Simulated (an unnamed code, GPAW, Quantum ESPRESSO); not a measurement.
# The valence band of CdSe as photoemission sees it, part 6 of 7

What would valence photoemission of CdSe look like, and what sets its shape?

unnamed code, Quantum ESPRESSO 7.5 and GPAW 26.7.0; DFT, PBEsol, plane-wave PAW, default files, scalar-relativistic (the session's first sound run).

So far. Step 2 (Self-consistent run, DOS and bands): At this level the gap is 0.58 eV on the path. Step 4 (Quantum ESPRESSO: self-consistent run): At this level the gap is 0.55 eV on the k-mesh of the self-consistent run, which can miss the band edges.

The database entry behind the starting cell differs from later determinations by our own check (inner coordinate of an old entry), so it need not match the best structure at ambient conditions.

**7. Quantum ESPRESSO: bands**

Level of this step: DFT, PBEsol, plane waves, ultrasoft GBRV pseudopotentials, scalar-relativistic (Quantum ESPRESSO).

The bands are solved at chosen points on the fixed potential.

The input, bands.in:

```
&control
  calculation = 'bands'
  prefix = 'pes'
  outdir = './tmp'
  pseudo_dir = './pp'
  verbosity = 'high'
/
&system
  ibrav = 0
  nat = 4
  ntyp = 2
  ecutwfc = 40.0
  ecutrho = 200.0
  occupations = 'smearing'
  nbnd = 30
  smearing = 'fd'
  degauss = 0.00147
/
&electrons
  conv_thr = 4e-09
  mixing_beta = 0.5
  electron_maxstep = 120
  diago_full_acc = .true.
/
ATOMIC_SPECIES
Cd 112.4140 cd_pbesol_v1.uspp.F.UPF
Se 78.9710 se_pbesol_v1.uspp.F.UPF
CELL_PARAMETERS angstrom
 4.300000000 0.000000000 0.000000000
 -2.150000000 3.723909236 0.000000000
 0.000000000 0.000000000 7.020000000
ATOMIC_POSITIONS crystal
Cd 0.666666667 0.333333333 0.500000000
Cd 0.333333333 0.666666667 0.000000000
Se 0.666666667 0.333333333 0.885000000
Se 0.333333333 0.666666667 0.385000000
K_POINTS crystal
93
 0.00000000 0.00000000 0.00000000 1
 0.05000000 0.00000000 0.00000000 1
 0.10000000 0.00000000 0.00000000 1
 0.15000000 0.00000000 0.00000000 1
 0.20000000 0.00000000 0.00000000 1
 0.25000000 0.00000000 0.00000000 1
 ! [... 85 more points ...]
 0.33333300 0.33333300 0.05000000 1
 0.33333300 0.33333300 0.00000000 1
```

The run is started by

```
> OMP_NUM_THREADS=1 mpirun -n 4 pw.x -nk 4 -in bands.in > bands.out
```

What it wrote:

```text
[banner, memory and clock lines left out]
Program PWSCF v.7.5 starts

          URL

     Atomic positions and unit cell read from directory:
     ./tmp/pes.save/

     Message from routine setup:
     using ibrav=0 with symmetry is DISCOURAGED, use correct ibrav instead

     G-vector sticks info

     bravais-lattice index     =            0
     lattice parameter (alat)  =       8.1258  a.u.
     unit-cell volume          =     758.5798 (a.u.)^3
     number of atoms/cell      =            4
     number of atomic types    =            2
     number of electrons       =        36.00
     number of Kohn-Sham states=           30
     kinetic-energy cutoff     =      40.0000  Ry
     charge density cutoff     =     200.0000  Ry
     Exchange-correlation= SLA  PW   PSX  PSC
                           (   1   4  10   8   0   0   0)

     celldm(1)=   8.125822  celldm(2)=   0.000000  celldm(3)=   0.000000
     celldm(4)=   0.000000  celldm(5)=   0.000000  celldm(6)=   0.000000

     crystal axes: (cart. coord. in units of alat)
               a(1) = (   1.000000   0.000000   0.000000 )
               a(2) = (  -0.500000   0.866025   0.000000 )
               a(3) = (   0.000000   0.000000   1.632558 )

     reciprocal axes: (cart. coord. in units 2 pi/alat)
               b(1) = (  1.000000  0.577350 -0.000000 )
               b(2) = (  0.000000  1.154701  0.000000 )
               b(3) = (  0.000000 -0.000000  0.612536 )

     PseudoPot. # 1 for Cd read from file:
     ./pp/cd_pbesol_v1.uspp.F.UPF
     Pseudo is Ultrasoft + core correction, Zval = 12.0
     Generated by new atomic code, or converted to UPF format
     Using radial grid of  889 points,  6 beta functions with:
                l(1) =   0
                l(2) =   0
                l(3) =   1
                l(4) =   1
                l(5) =   2
                l(6) =   2
     Q(r) pseudized with  6 coefficients,  rinner =    1.000   1.000   1.000
                                                       1.000   1.000

     PseudoPot. # 2 for Se read from file:
     ./pp/se_pbesol_v1.uspp.F.UPF
     Pseudo is Ultrasoft + core correction, Zval =  6.0
     Generated by new atomic code, or converted to UPF format
     Using radial grid of  877 points,  6 beta functions with:
                l(1) =   0
                l(2) =   0
                l(3) =   1
                l(4) =   1
                l(5) =   2
                l(6) =   2
     Q(r) pseudized with  8 coefficients,  rinner =    1.300   1.300   1.300
                                                       1.300   1.300

     atomic species   valence    mass     pseudopotential
     Cd               12.00   112.41400     Cd( 1.00)
     Se                6.00    78.97100     Se( 1.00)

     12 Sym. Ops. (no inversion) found ( 6 have fractional translation)

                                    s                        frac. trans.

      isym =  1     identity

 cryst.   s( 1) = (     1          0          0      )
                  (     0          1          0      )
                  (     0          0          1      )

 cart.    s( 1) = (  1.0000000  0.0000000  0.0000000 )
                  (  0.0000000  1.0000000  0.0000000 )
                  (  0.0000000  0.0000000  1.0000000 )

      isym =  2     180 deg rotation - cart. axis [0,0,1]

 cryst.   s( 2) = (    -1          0          0      )    f =(  0.0000000 )
                  (     0         -1          0      )       (  0.0000000 )
                  (     0          0          1      )       ( -0.5000000 )

 cart.    s( 2) = ( -1.0000000  0.0000000  0.0000000 )    f =(  0.0000000 )
                  (  0.0000000 -1.0000000  0.0000000 )       (  0.0000000 )
                  (  0.0000000  0.0000000  1.0000000 )       ( -0.8162791 )

      isym =  3      60 deg rotation - cryst. axis [0,0,1]

 cryst.   s( 3) = (     1          1          0      )    f =( -0.0000000 )
                  (    -1          0          0      )       (  0.0000000 )
                  (     0          0          1      )       ( -0.5000000 )

 cart.    s( 3) = (  0.5000000 -0.8660254  0.0000000 )    f =( -0.0000000 )
                  (  0.8660254  0.5000000  0.0000000 )       (  0.0000000 )
                  (  0.0000000  0.0000000  1.0000000 )       ( -0.8162791 )

      isym =  4      60 deg rotation - cryst. axis [0,0,-1]

 cryst.   s( 4) = (     0         -1          0      )    f =( -0.0000000 )
                  (     1          1          0      )       (  0.0000000 )
                  (     0          0          1      )       ( -0.5000000 )

 cart.    s( 4) = (  0.5000000  0.8660254  0.0000000 )    f =( -0.0000000 )
                  ( -0.8660254  0.5000000  0.0000000 )       (  0.0000000 )
                  (  0.0000000  0.0000000  1.0000000 )       ( -0.8162791 )

      isym =  5     120 deg rotation - cryst. axis [0,0,1]

 cryst.   s( 5) = (     0          1          0      )
                  (    -1         -1          0      )
                  (     0          0          1      )

 cart.    s( 5) = ( -0.5000000 -0.8660254  0.0000000 )
                  (  0.8660254 -0.5000000  0.0000000 )
                  (  0.0000000  0.0000000  1.0000000 )

      isym =  6     120 deg rotation - cryst. axis [0,0,-1]

 cryst.   s( 6) = (    -1         -1          0      )
                  (     1          0          0      )
                  (     0          0          1      )

 cart.    s( 6) = ( -0.5000000  0.8660254  0.0000000 )
                  ( -0.8660254 -0.5000000  0.0000000 )
                  (  0.0000000  0.0000000  1.0000000 )

      isym =  7     inv. 180 deg rotation - cart. axis [0,1,0]

 cryst.   s( 7) = (     1          0          0      )    f =( -0.0000000 )
                  (    -1         -1          0      )       (  0.0000000 )
                  (     0          0          1      )       ( -0.5000000 )

 cart.    s( 7) = (  1.0000000  0.0000000  0.0000000 )    f =( -0.0000000 )
                  (  0.0000000 -1.0000000  0.0000000 )       (  0.0000000 )
                  (  0.0000000  0.0000000  1.0000000 )       ( -0.8162791 )

      isym =  8     inv. 180 deg rotation - cart. axis [1,0,0]

 cryst.   s( 8) = (    -1          0          0      )
                  (     1          1          0      )
                  (     0          0          1      )

 cart.    s( 8) = ( -1.0000000  0.0000000  0.0000000 )
                  (  0.0000000  1.0000000  0.0000000 )
                  (  0.0000000  0.0000000  1.0000000 )

      isym =  9     inv. 180 deg rotation - cryst. axis [1,-1,0]

 cryst.   s( 9) = (     0          1          0      )    f =( -0.0000000 )
                  (     1          0          0      )       (  0.0000000 )
[...]
k(   90) = (   0.3333330   0.3333330   0.1500000), wk =   0.0215054
        k(   91) = (   0.3333330   0.3333330   0.1000000), wk =   0.0215054
        k(   92) = (   0.3333330   0.3333330   0.0500000), wk =   0.0215054
        k(   93) = (   0.3333330   0.3333330   0.0000000), wk =   0.0215054

     Dense  grid:    36131 G-vectors     FFT dimensions: (  40,  40,  60)

     Smooth grid:    25949 G-vectors     FFT dimensions: (  36,  36,  54)

     Check: negative core charge=   -0.000001

     The potential is recalculated from file :
     ./tmp/pes.save/charge-density

     negative rho (up, down):  4.189E-02 0.000E+00
     Starting wfcs are   26 randomized atomic wfcs +    4 random wfcs

     Band Structure Calculation
     Davidson diagonalization with overlap

     Computing kpt #:     1  of    24 on this pool

     Computing kpt #:     2  of    24 on this pool

     Computing kpt #:     3  of    24 on this pool

     Computing kpt #:     4  of    24 on this pool

     Computing kpt #:     5  of    24 on this pool

     Computing kpt #:     6  of    24 on this pool

     Computing kpt #:     7  of    24 on this pool

     Computing kpt #:     8  of    24 on this pool

     Computing kpt #:     9  of    24 on this pool

     Computing kpt #:    10  of    24 on this pool

     Computing kpt #:    11  of    24 on this pool

     Computing kpt #:    12  of    24 on this pool

     Computing kpt #:    13  of    24 on this pool

     Computing kpt #:    14  of    24 on this pool

     Computing kpt #:    15  of    24 on this pool

     Computing kpt #:    16  of    24 on this pool

     Computing kpt #:    17  of    24 on this pool

     Computing kpt #:    18  of    24 on this pool

     Computing kpt #:    19  of    24 on this pool

     Computing kpt #:    20  of    24 on this pool

     Computing kpt #:    21  of    24 on this pool

     Computing kpt #:    22  of    24 on this pool

     Computing kpt #:    23  of    24 on this pool

     Computing kpt #:    24  of    24 on this pool

     ethr =  1.11E-11,  avg # of iterations = 67.9

     End of band structure calculation

          k = 0.0000 0.0000 0.0000 (  3285 PWs)   bands (ev):

    -7.4559  -7.0767  -2.7122  -2.7122  -2.6561  -2.6561  -2.6487  -2.3472
    -2.3472  -2.2808  -2.2808  -2.0032   0.8735   4.4576   4.4576   5.1783
     5.1952   5.1952   5.7436   7.1821  10.9760  10.9760  11.2278  12.1039
    12.1039  12.7578  14.4033  14.5806  14.5806  15.4068

          k = 0.0500 0.0289 0.0000 (  3247 PWs)   bands (ev):

    -7.4475  -7.0725  -2.7086  -2.7077  -2.6523  -2.6517  -2.6448  -2.3486
    -2.3474  -2.2840  -2.2803  -1.9985   0.8898   4.3141   4.4216   4.8659
     5.1712   5.1735   6.0533   7.3253  10.8679  11.0227  11.2744  12.0343
    12.1670  12.7061  14.1908  14.5105  14.7399  15.6093

          k = 0.1000 0.0577 0.0000 (  3240 PWs)   bands (ev):

    -7.4232  -7.0605  -2.6985  -2.6942  -2.6419  -2.6390  -2.6321  -2.3531
    -2.3481  -2.2927  -2.2787  -1.9853   0.9371   3.9558   4.3205   4.3774
     5.1101   5.1170   6.5159   7.6717  10.6341  11.1533  11.3666  11.8865
    12.3504  12.5647  13.7986  14.3694  15.2453  15.7754

          k = 0.1500 0.0866 0.0000 (  3234 PWs)   bands (ev):

    -7.3846  -7.0422  -2.6831  -2.6725  -2.6244  -2.6192  -2.6103  -2.3600
    -2.3483  -2.3043  -2.2765  -1.9657   1.0099   3.5023   3.8837   4.1720
     5.0112   5.0260   6.9626   8.0707  10.4074  11.3393  11.3490  11.8807
    12.3709  12.6377  13.4748  14.2655  15.6803  16.0442

          k = 0.2000 0.1155 0.0000 (  3232 PWs)   bands (ev):

    -7.3348  -7.0198  -2.6645  -2.6486  -2.5941  -2.5929  -2.5812  -2.3684
    -2.3469  -2.3158  -2.2737  -1.9414   1.0960   3.0375   3.4078   3.9971
     4.8877   4.8974   7.3643   8.3844  10.2869  11.1644  11.5340  12.1266
    12.2058  13.0066  13.2584  14.2798  15.5758  16.7768

          k = 0.2500 0.1443 0.0000 (  3240 PWs)   bands (ev):

    -7.2777  -6.9964  -2.6452  -2.6298  -2.5662  -2.5474  -2.5409  -2.3772
[...]
12.4804  13.1380  13.4348  14.4686  15.3859  17.0189

          k = 0.3000 0.1732 0.0000 (  3232 PWs)   bands (ev):

[...]
12.8300  13.1418  13.9066  14.8434  15.2238  16.6504

          k = 0.3500 0.2021 0.0000 (  3234 PWs)   bands (ev):

[...]
12.9756  13.4505  14.4036  15.1841  15.3664  16.2683

          k = 0.4000 0.2309 0.0000 (  3240 PWs)   bands (ev):

[...]
13.0148  13.9555  14.8827  15.2800  15.9828  16.0396

          k = 0.4500 0.2598 0.0000 (  3230 PWs)   bands (ev):

[...]
12.9934  14.4502  15.2584  15.3648  16.0580  16.6249

          k = 0.5000 0.2887 0.0000 (  3234 PWs)   bands (ev):

[...]
12.9731  14.6603  15.4053  15.4073  16.1202  17.0356

          k = 0.4833 0.3175 0.0000 (  3244 PWs)   bands (ev):

[...]
12.9618  14.6322  15.3460  15.4296  16.1020  17.0328

          k = 0.4667 0.3464 0.0000 (  3250 PWs)   bands (ev):

[...]
12.9737  14.5400  15.1724  15.5215  16.0612  16.9899

          k = 0.4500 0.3753 0.0000 (  3242 PWs)   bands (ev):

[...]
13.1142  14.3862  14.9144  15.6979  16.0169  16.8634

          k = 0.4333 0.4041 0.0000 (  3250 PWs)   bands (ev):

[...]
13.2544  14.2000  14.6036  15.9277  15.9766  16.6957

          k = 0.4167 0.4330 0.0000 (  3240 PWs)   bands (ev):

[...]
13.3636  14.0281  14.2641  15.9413  16.0559  16.5325

[...]
12.9731  14.6603  15.4053  15.4073  16.1202  17.0356

          k = 0.3333 0.5773 0.3063 (  3252 PWs)   bands (ev):

[...]
13.8674  13.8674  14.0031  14.0031  16.9209  16.9209

          k = 0.3333 0.5773 0.2756 (  3252 PWs)   bands (ev):

[...]
13.8641  13.8641  13.9937  14.0406  16.8496  16.8496

          k = 0.3333 0.5773 0.2450 (  3228 PWs)   bands (ev):

[...]
13.8518  13.8518  14.0047  14.1143  16.6670  16.6670

          k = 0.3333 0.5773 0.2144 (  3237 PWs)   bands (ev):

[...]
13.8238  13.8238  14.0300  14.2320  16.4318  16.4318

          k = 0.3333 0.5773 0.1838 (  3234 PWs)   bands (ev):

[...]
13.7690  13.7690  14.0640  14.3996  16.1920  16.1920

          k = 0.3333 0.5773 0.1531 (  3243 PWs)   bands (ev):

    -6.9705  -6.9705  -2.5953  -2.5016  -2.5016  -2.4809  -2.3530  -2.3496
    -2.3496  -2.3182  -1.8951  -1.8951   1.1166   1.1166   2.2177   3.1349
     3.7297   3.7297   9.4243   9.4243   9.9103  11.4863  11.4863  11.9145
    13.6747  13.6747  14.1019  14.6182  15.9809  15.9809

          k = 0.3333 0.5773 0.1225 (  3237 PWs)   bands (ev):

    -6.9716  -6.9716  -2.6047  -2.4954  -2.4954  -2.4753  -2.3533  -2.3514
    -2.3514  -2.3118  -1.8969  -1.8969   1.1614   1.1614   2.1596   3.2132
     3.6153   3.6153   9.5845   9.5845   9.7522  11.5892  11.5892  12.0096
    13.5319  13.5319  14.1397  14.8838  15.8182  15.8182

          k = 0.3333 0.5773 0.0919 (  3237 PWs)   bands (ev):

    -6.9727  -6.9727  -2.6122  -2.4897  -2.4897  -2.4712  -2.3535  -2.3532
    -2.3532  -2.3060  -1.8986  -1.8986   1.2046   1.2046   2.1133   3.2779
[... further rows ...]
```

Numbers from this step:

```yaml
gap_on_the_path: 0.5484 eV
least_direct_gap_on_the_path: 0.5484 eV
```

Electronic bands along the path, in eV, zero at the valence-band maximum; v1 is the highest filled band, c1 the lowest empty one:

```
    point     v4     v3     v2     v1    c1    c2    c3    c4
        Γ  -0.74  -0.02   0.00   0.00  0.55  1.99  5.78  5.78
  halfway  -2.22  -1.38  -0.46  -0.44  2.51  3.33  5.08  5.79
        M  -2.63  -1.90  -1.28  -0.86  3.12  3.19  4.70  6.04
  halfway  -2.72  -2.20  -1.45  -1.35  3.84  4.16  4.55  6.02
        K  -3.14  -1.84  -1.84  -1.83  4.26  4.72  4.72  6.96
  halfway  -2.55  -1.74  -0.78  -0.58  2.96  3.99  5.02  5.41
        Γ  -0.74  -0.02   0.00   0.00  0.55  1.99  5.78  5.78
  halfway  -0.64  -0.64  -0.12  -0.12  1.62  2.09  5.57  5.87
        A  -0.39  -0.39  -0.39  -0.39  2.21  2.21  5.69  5.69
  halfway  -1.38  -1.38  -0.94  -0.94  3.28  3.28  4.86  4.86
        L  -1.42  -1.42  -1.33  -1.33  2.86  2.86  4.68  4.68
  halfway  -2.08  -2.08  -1.15  -1.15  3.39  3.39  5.14  5.14
        H  -2.55  -2.55  -1.09  -1.09  3.69  3.69  5.79  5.79
  halfway  -1.41  -1.41  -1.25  -1.25  3.66  3.66  4.85  4.85
        A  -0.39  -0.39  -0.39  -0.39  2.21  2.21  5.69  5.69
jump to L  -1.42  -1.42  -1.33  -1.33  2.86  2.86  4.68  4.68
  halfway  -2.15  -1.77  -1.09  -1.03  2.71  3.24  5.05  5.09
        M  -2.63  -1.90  -1.28  -0.86  3.12  3.19  4.70  6.04
jump to H  -2.55  -2.55  -1.09  -1.09  3.69  3.69  5.79  5.79
  halfway  -2.98  -2.06  -1.47  -1.47  4.23  4.23  4.71  6.29
        K  -3.14  -1.84  -1.84  -1.83  4.26  4.72  4.72  6.96
```

The path shows a direct gap of 0.55 eV (valence top at Γ, conduction bottom at Γ).

(Part 6 of 7 ends here.)

[Logs are printed without paths, hosts, clocks, repeated set-up lines and the standing remarks that a program may print on its own settings, such as how far it seeks lower states.]

[Hosts, paths, dates, database ids (printed as entryN), source tags and the programs' standing remarks are cut or masked in the printed files.]

[Maps of the electrostatic potential energy from the unnamed code leave out the sawtooth potential of an applied field or a dipole correction, so their vacuum need not be flat; work functions include it.]

[Peak lists hold at most the 14 tallest peaks of each spectrum; further lines can be left out.]
